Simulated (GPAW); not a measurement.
# Bands by layer and vacuum level of bilayer P, part 2 of 3

How far below the vacuum do the levels of bilayer P lie, and where along the normal do they sit?

GPAW 26.7.0; DFT, PBEsol, PAW datasets of GPAW, plane waves, scalar-relativistic.

So far, gap on the k-mesh (eV): step 2 (relaxation) 0.201.

## 3. Bands by layer

The main run: bands along the zone's path, each state's share in the top and middle regions, the DOS and the planar potential.

The input, run.py:

```python
import json
import numpy as np
from ase import Atoms
from ase.parallel import paropen
from gpaw import GPAW, PW, FermiDirac, Mixer, MixerDif, setup_paths

setup_paths.insert(0, '.')
atoms = Atoms(['P', 'P', 'P', 'P', 'P', 'P', 'P', 'P'],
              cell=[[4.3793, 0.0, 0.0], [0.0, 3.3164, 0.0], [0.0, 0.0, 22.372768]],
              scaled_positions=[[0.419379, 0.5, 0.66476], [0.080621, 0.0, 0.66476], [0.920206, 0.0, 0.569417], [0.579794, 0.5, 0.569417], [0.420206, -0.0, 0.430583], [0.079794, 0.5, 0.430583], [0.919379, 0.5, 0.33524], [0.580621, 0.0, 0.33524]],
              pbc=(True, True, True))
params = dict(mode=PW(420),
              xc='PBEsol',
              kpts={'size': (6, 8, 1), 'gamma': True},
              occupations=FermiDirac(0.02),
              nbands=-10,
              maxiter=200,
              txt='gs.txt',
              mixer=Mixer(0.05, 8, 80))
atoms.calc = calc = GPAW(**params)
atoms.get_potential_energy()
ef = calc.get_fermi_level()
nk, ns = len(calc.get_ibz_k_points()), calc.get_number_of_spins()
out = dict(free=atoms.get_potential_energy(force_consistent=True), ef=ef, nel=calc.get_number_of_electrons(), cell=atoms.cell[:], frac=atoms.get_scaled_positions(wrap=False),
           eig=[[calc.get_eigenvalues(k, s) for k in range(nk)] for s in range(ns)], forces=atoms.get_forces(apply_constraint=False))
out['v'] = calc.get_electrostatic_potential().mean(axis=(0, 1))
out['site_potential'] = calc.get_atomic_electrostatic_potentials()
dos = calc.dos(shift_fermi_level=False)
e = ef + np.arange(-30, 12, 0.05)
out['e'], out['dos'] = e - ef, dos.raw_dos(e, width=0.12)
kpts = [[0.5, 0.0, 0.0], [0.45, 0.0, 0.0], [0.4, 0.0, 0.0], [0.35, 0.0, 0.0], ..., [0.5, 0.035714, 0.0]]  # list cut here
bands = calc.fixed_density(kpts=kpts, symmetry='off', txt='bands.txt', convergence={'bands': -2})
out['band_e'] = [[bands.get_eigenvalues(k, s) for k in range(len(kpts))] for s in range(ns)]
bands.write('bands.gpw', mode='all')
with paropen('out.json', 'w') as f:
    json.dump(out, f, default=lambda a: a.tolist())
```

Command:

```console
$ gpaw-setup -f PBEsol P > setup.log
$ OMP_NUM_THREADS=1 mpirun -n 4 gpaw python run.py > run.log
```

Numbers of over 12 decimals in the logs are rounded to 6 here.

Output:

```text
__  _  _
 | _ |_)|_||  |
 |__||  | ||/\| - 26.7.0

units:  Angstrom and eV
cores:  4
OpenMP: True

Versions:

Paths:

Git-hashes:

OMP_NUM_THREADS: 1

Environment variables:
  GPAW_CPUPY:          False
  GPAW_DEBUG:          False
  GPAW_MPI_BACKEND:    cgpaw
  GPAW_MPI_OPTIONS:    None
  GPAW_NO_C_EXTENSION: False
  GPAW_NO_GPU_MPI:     False
  GPAW_TRACE:          False
  GPAW_USE_GPUS:       False

Input parameters:
  mode=PW(ecut=420.0),
  kpts=MonkhorstPack(size=(6, 8, 1), gamma=True),
  maxiter=200,
  mixer=Pulay(name='pulay', nmaxold=8, beta=0.05, weight=80, sigma=0.015, g_ss=None),
  nbands=-10,
  occupations=Occupations(name='fermi-dirac', width=0.02, fixmagmom=False),
  xc=XC(name='PBEsol')

Diagonalizing LCAO Hamiltonian
Converting LCAO to pw mode
   .----------.
  /|          |
 * |          |
 | |          |
 | |          |
 | |          |
 | |          |
 | |          |
 | |          |
 | |          |
 | |   P      |
 |P|          |
 | |          |
 | |    P     |
 | |       P  |
 | |          |
 | P          |
 | |  P       |
 | |          |
 | |        P |
 | |   P      |
 | |          |
 | |          |
 | |          |
 | |          |
 | |          |
 | |          |
 | .----------.
 |/          /
 *----------*

Atoms  # Å, Bohr magnetons
|   | symbol |        x |        y |         z |    initial magnetic moments |
|---|--------|----------|----------|-----------|-----------------------------|
| 0 |      P | 1.836586 | 1.658200 | 14.872521 | ( 0.0000,  0.0000,  0.0000) |
| 1 |      P | 0.353064 | 0.000000 | 14.872521 | ( 0.0000,  0.0000,  0.0000) |
| 2 |      P | 4.029858 | 0.000000 | 12.739434 | ( 0.0000,  0.0000,  0.0000) |
| 3 |      P | 2.539092 | 1.658200 | 12.739434 | ( 0.0000,  0.0000,  0.0000) |
| 4 |      P | 1.840208 | 0.000000 |  9.633334 | ( 0.0000,  0.0000,  0.0000) |
| 5 |      P | 0.349442 | 1.658200 |  9.633334 | ( 0.0000,  0.0000,  0.0000) |
| 6 |      P | 4.026236 | 1.658200 |  7.500247 | ( 0.0000,  0.0000,  0.0000) |
| 7 |      P | 2.542714 | 0.000000 |  7.500247 | ( 0.0000,  0.0000,  0.0000) |

Unit cell  # Å
| periodic |        x |        y |         z |   lengths |    angles |
|----------|----------|----------|-----------|-----------|-----------|
|      yes | 4.379300 | 0.000000 |  0.000000 |  4.379300 | 90.000000 |
|      yes | 0.000000 | 3.316400 |  0.000000 |  3.316400 | 90.000000 |
|      yes | 0.000000 | 0.000000 | 22.372768 | 22.372768 | 90.000000 |

Number of symmetries: 2
Symmetry operations  # r_c * U_cc + t_c -> r_c
|   | kind |            matrix            |
|---|------|------------------------------|
| 0 |  E   |  1, 0, 0,  0, 1, 0,  0, 0, 1 |
| 1 |  σ   |  1, 0, 0,  0,-1, 0,  0, 0, 1 |

BZ-sampling:
  Number of BZ points: 48
  Number of IBZ points: 20

  Monkhorst-Pack size: [6, 8, 1]
  Monkhorst-Pack shift: [0.083333, 0.0625, 0.0]

K-points  # in reciprocal-cell coordinates
|     |                                coordinates |     weight |
|-----|--------------------------------------------|------------|
|   0 | (  0.00000000,   0.00000000,   0.00000000) | 0.02083333 |
|   1 | (  0.00000000,   0.12500000,   0.00000000) | 0.04166667 |
|   2 | (  0.00000000,   0.25000000,   0.00000000) | 0.04166667 |
|   3 | (  0.00000000,   0.37500000,   0.00000000) | 0.04166667 |
|   4 | (  0.00000000,   0.50000000,   0.00000000) | 0.02083333 |
|   5 | (  0.16666667,   0.00000000,   0.00000000) | 0.04166667 |
|   6 | (  0.16666667,   0.12500000,   0.00000000) | 0.08333333 |
|   7 | (  0.16666667,   0.25000000,   0.00000000) | 0.08333333 |
|   8 | (  0.16666667,   0.37500000,   0.00000000) | 0.08333333 |
|   9 | (  0.16666667,   0.50000000,   0.00000000) | 0.04166667 |
| ... |                                            |            |
|  19 | (  0.50000000,   0.50000000,   0.00000000) | 0.02083333 |

Plane wave coefficients: 6403
Cutoff: 420.0 eV

Spin-components: 1 (collinear spins)
Bands:           30
Projectors:      40
Spin-degeneracy: 2
Datatype:        complex128

  Storage: CPU
  Wave functions: 61_468_800 bytes (15_367_200 per core)
  Projectors: 45_077_120 bytes (11_269_280 per core)

Parallelization:
  kpt:    4
  domain: 1
  band:   1

Density:
  Valence electrons: 40.0
  Components: 1
  Grid points: [ 21  16 108]
  Charge: 0.0  # |e|

Potential:
  Grid points: [ 21  16 108]

species:
  P:
    name:    Phosphorus
    Z:       15.0
    valence: 5
    core:    10
    charge:  0.0  # [|e|]
    compensation charges:
      type: gauss
      rc: 0.30  # [Å]
      lmax: 2
    cutoffs:
      filter: 1.69  # [Å]
      core: 1.81  # [Å]
    projectors
    | kind |    occ | energy [eV] | rcut [Å] |
    |------|--------|-------------|----------|
    |   3s |  2.000 |     -13.916 |    0.953 |
    |   3p |  3.000 |      -5.479 |    0.953 |
    |    s |        |      13.296 |    0.953 |
    |    p |        |      21.732 |    0.953 |
    |    d |        |       0.000 |    0.953 |

    Using partial waves for P as LCAO basis

Reference energy: -74295.133943  # eV

eigensolver:
  PPCG
  Converge bands: occupied
  niter=2

density mixing:
  Pulay-Mixer
  Linear mixing parameters: 0.05
  Old densities: 8
  Fourier metric: weight=80, sigma=0.015

occupation numbers:
  Fermi-Dirac:
    width: 0.0200  # eV

poisson solver:
  ecut: 3360.0  # eV

xc functional:
  name: PBEsol with 2 nearest neighbor stencil

Initialization done in: 1.911 s

convergence criteria:
- Maximum [total energy] change in last 3 cyles: 0.0005 eV / valence electron
- Maximum integral of absolute [dens]ity change: 0.0001 electrons / valence electron
- Maximum integral of absolute [eigenst]ate change: 4e-08 eV^2 / valence electron
maximum number of iterations: 200

SCF iterations
|iter     |     time |      energy | eigst |  dens |
|---------|----------|-------------|-------|-------|
|iter:   1|       0s |  -45.773350 | +0.19 |       |
|iter:   2|       1s |  -45.843808 | -1.45 | -1.01 |
|iter:   3|       2s |  -45.590753 | -2.35 | -1.05 |
|iter:   4|       3s |  -45.573675 | -2.84 | -1.46 |
|iter:   5|       4s |  -45.569692 | -3.62 | -1.89 |
|iter:   6|       5s |  -45.570965c| -4.14 | -2.00 |
|iter:   7|       6s |  -45.566063c| -3.71 | -2.15 |
|iter:   8|       7s |  -45.566104c| -4.82 | -2.75 |
|iter:   9|       7s |  -45.565891c| -4.85 | -2.88 |
|iter:  10|       8s |  -45.565891c| -6.12 | -3.57 |
|iter:  11|       9s |  -45.565887c| -6.69 | -3.61 |
|iter:  12|      10s |  -45.565886c| -7.17 | -3.85 |
|iter:  13|      11s |  -45.565887c| -7.43c| -3.98 |
|iter:  14|      12s |  -45.565886c| -7.56c| -4.29c|

Converged in 14 steps
SCF loop duration: 12.121 s (0.866 s/step)
Energy contributions relative to reference atoms: (reference = -74295.133943)

Energy contributions:
  Kinetic:          44.805201
  Coulomb:         -43.387398
  Zero:             -0.172878
  External:          0.000000
  Xc:              -46.810778
  Entropy:          -0.000066
  Spinorbit:         0.000000
  ----------------------------
  Free energy:     -45.565919
  Extrapolated:    -45.565886

dipole moment: (0.000013, -35.964917, 0.000064)  # |e|*Ang

Fermi level: 0.727
Eigenvalues  # (at kpt = [0.000, 0.000, 0.000])
| band index |      eig [eV] | occ [0-2] |
|------------|---------------|-----------|
|          0 |       -15.059 |     2.000 |
|        ... |               |           |
|         12 |        -3.426 |     2.000 |
|         13 |        -3.334 |     2.000 |
|         14 |        -2.001 |     2.000 |
|         15 |        -1.711 |     2.000 |
|         16 |        -1.553 |     2.000 |
|         17 |        -1.493 |     2.000 |
|         18 |        -0.210 |     2.000 |
|         19 |         0.627 |     1.987 |
|         20 |         0.828 |     0.013 |
|         21 |         1.431 |     0.000 |
|         22 |         1.450 |     0.000 |
|         23 |         1.677 |     0.000 |
|         24 |         2.700 |     0.000 |
|         25 |         2.878 |     0.000 |
|         26 |         3.588 |     0.000 |
|         27 |         3.689 |     0.000 |
|        ... |               |           |
|         29 |         4.721 |     0.000 |

Gap: 0.201 eV
Transition (v -> c):
  (s=0, k=0, n=19, [0.00, 0.00, 0.00]) -> (s=0, k=0, n=20, [0.00, 0.00, 0.00])
No difference between direct/indirect transitions

Forces  # eV/Ang
|        x |       y |        z |
|----------|---------|----------|
|  0.01700 | 0.00000 | -0.01340 |  # P    0
| -0.01701 | 0.00000 | -0.01341 |  # P    1
|  0.00121 | 0.00000 | -0.02662 |  # P    2
| -0.00119 | 0.00000 | -0.02663 |  # P    3
|  0.00119 | 0.00000 |  0.02663 |  # P    4
| -0.00121 | 0.00000 |  0.02662 |  # P    5
|  0.01701 | 0.00000 |  0.01341 |  # P    6
| -0.01700 | 0.00000 |  0.01340 |  # P    7

Force computation time: 0.197  # s
```

Wall time 58 s (4 MPI ranks of Intel Xeon Platinum 8488C (Sapphire Rapids), shared host).

Numbers from this step:

| Item | Value |
| --- | --- |
| free energy | -45.57 eV |
| Fermi energy | 0.7272 eV |
| gap on the k-mesh | 0.2007 eV |
| ionisation potential, upper face | 4.539 eV |
| upper vacuum level less the lowest empty level (Kohn–Sham affinity) | 4.338 eV |
| ionisation potential, lower face | 4.539 eV |

A(k,E), total over k along the path and E. Zero: valence-band maximum.

Values in eV⁻¹, 12 rows by 16 columns, each cell a mean:
```
3.8 4.7 4.0 2.7 1.8 2.3 2.7 5.4 2.9 3.2 0.2 0.2 0.1 0.1 0.1 1.7
0.1 0.2 1.0 2.3 1.6 2.2 2.5 2.4 3.7 0.8 0.1 0.0 0.0 0.0 0.1 0.1
0.7 1.4 0.8 1.1 1.5 0.8 0.2 0.1 0.1 0.1 0.1 0.0 0.0 0.1 0.1 0.1
2.5 1.5 2.3 1.3 1.0 1.8 1.4 0.1 0.1 0.2 0.2 0.2 0.2 0.6 4.2 4.4
1.8 1.2 3.2 2.4 1.4 1.4 2.4 1.8 2.2 4.4 4.8 4.5 3.3 3.5 1.2 0.5
4.1 3.6 1.8 2.7 2.8 1.4 2.5 4.5 3.1 0.6 0.2 0.2 2.2 2.0 2.2 2.5
4.5 4.2 0.8 0.3 1.1 2.5 2.2 3.9 4.7 0.8 0.1 0.1 1.1 2.6 0.8 5.0
1.7 1.7 3.8 2.7 1.0 1.2 2.0 0.3 0.4 4.0 0.7 0.4 3.1 1.3 3.9 3.0
0.5 1.3 3.0 4.4 5.7 2.0 1.4 3.6 3.6 1.0 3.9 4.0 1.1 0.2 3.2 0.1
0.0 0.1 0.3 1.2 2.2 4.8 3.9 1.6 1.9 4.5 5.3 4.7 1.2 3.0 0.4 0.0
0.0 0.1 1.5 1.7 1.3 1.9 0.2 0.1 0.1 0.1 0.2 0.8 3.4 2.1 0.0 0.0
0.0 1.0 1.0 0.1 0.1 0.3 1.0 0.0 0.0 0.0 0.0 0.1 0.1 0.1 0.0 0.0
```
Columns: k along the path (Å⁻¹) from 0 to 3.33; rows upwards: E (eV) from -7.6 to 1.50.

A(k,E), top over k along the path and E. Zero: valence-band maximum.

Ten even steps from '_' (0.0 eV⁻¹) to '@' (3.1 eV⁻¹), each cell a mean:
```
****##**--::__::__--::..++====++__----____________________==
____..::==++==::::::::____++@@==::++________________________
__________::......::==------..==**..________________________
____________----..____....__________________________________
__________::____....________________________________________
__----....__::::::::::______________________________________
==____--::..________..--____________________________::%%##++
==__....--____________..--________::==--::..======--++....==
..--....::==::::........::--....====--==**++::__..--..______
__::==++--======::::::::----++++==::..______::==--..________
##**--______....::____..::==++::__________________::==----**
##++==__________..--::::::--##%%..______________::::__..--%%
__--==**::..________::..::::__..##::__________::----::__++__
--__..--======--______--::________++::______..==::..::**++==
....__..--::..::--::--..__________..++::____==::______==____
____..__::++==++**--..__..::--::____..==----::______::::____
______....::----====--::--++####@@==..--@@##________++______
______________..::====##==..______==##**++++--____==::______
__________........::--____________________..====**==________
________..::::::..__::______________________..--::__________
______..::____________::____________________________________
______::______________..____________________________________
```
Columns: k along the path (Å⁻¹) from 0 to 3.33; rows upwards: E (eV) from -7.6 to 1.50.

A(k,E), middle over k along the path and E. Zero: valence-band maximum.

Values in eV⁻¹, 12 rows by 16 columns, each cell a mean:
```
1.5 1.7 1.3 0.9 0.6 0.8 0.9 1.9 1.1 1.0 0.1 0.0 0.0 0.0 0.0 0.7
0.0 0.1 0.4 0.8 0.5 0.8 0.9 0.9 1.3 0.3 0.0 0.0 0.0 0.0 0.0 0.0
0.2 0.5 0.3 0.4 0.6 0.3 0.1 0.0 0.0 0.0 0.0 0.0 0.0 0.0 0.0 0.0
0.8 0.6 0.9 0.5 0.3 0.6 0.5 0.0 0.0 0.1 0.1 0.1 0.1 0.2 1.4 1.3
0.5 0.4 1.2 1.0 0.6 0.6 0.9 0.7 0.9 1.7 1.9 1.7 1.3 1.3 0.4 0.1
1.4 1.3 0.7 1.0 1.1 0.5 0.8 1.5 1.0 0.2 0.1 0.1 0.8 0.7 0.7 0.8
1.5 1.3 0.2 0.1 0.4 1.0 0.8 1.4 1.8 0.3 0.0 0.0 0.4 0.9 0.3 1.6
0.7 0.5 1.2 0.9 0.3 0.3 0.6 0.1 0.2 1.5 0.2 0.1 1.1 0.5 1.4 1.2
0.2 0.5 1.1 1.6 1.9 0.6 0.5 1.1 1.1 0.3 1.3 1.4 0.4 0.1 1.1 0.0
0.0 0.0 0.1 0.4 0.8 1.6 1.2 0.5 0.5 1.4 1.9 1.8 0.4 1.0 0.1 0.0
0.0 0.0 0.5 0.6 0.4 0.7 0.1 0.0 0.0 0.0 0.1 0.3 1.2 0.7 0.0 0.0
0.0 0.4 0.4 0.0 0.0 0.1 0.4 0.0 0.0 0.0 0.0 0.0 0.0 0.0 0.0 0.0
```
Columns: k along the path (Å⁻¹) from 0 to 3.33; rows upwards: E (eV) from -7.6 to 1.50.

(Part 2 of 3 ends here.)

[Logs are printed without paths, hosts, clocks, repeated set-up lines and the standing remarks that a program may print on its own settings, such as how far it seeks lower states.]

[Hosts, paths, dates, database ids (printed as entryN), source tags and the programs' standing remarks are cut or masked in the printed files.]

[Maps of the electrostatic potential energy from the unnamed code leave out the sawtooth potential of an applied field or a dipole correction, so their vacuum need not be flat; work functions include it.]
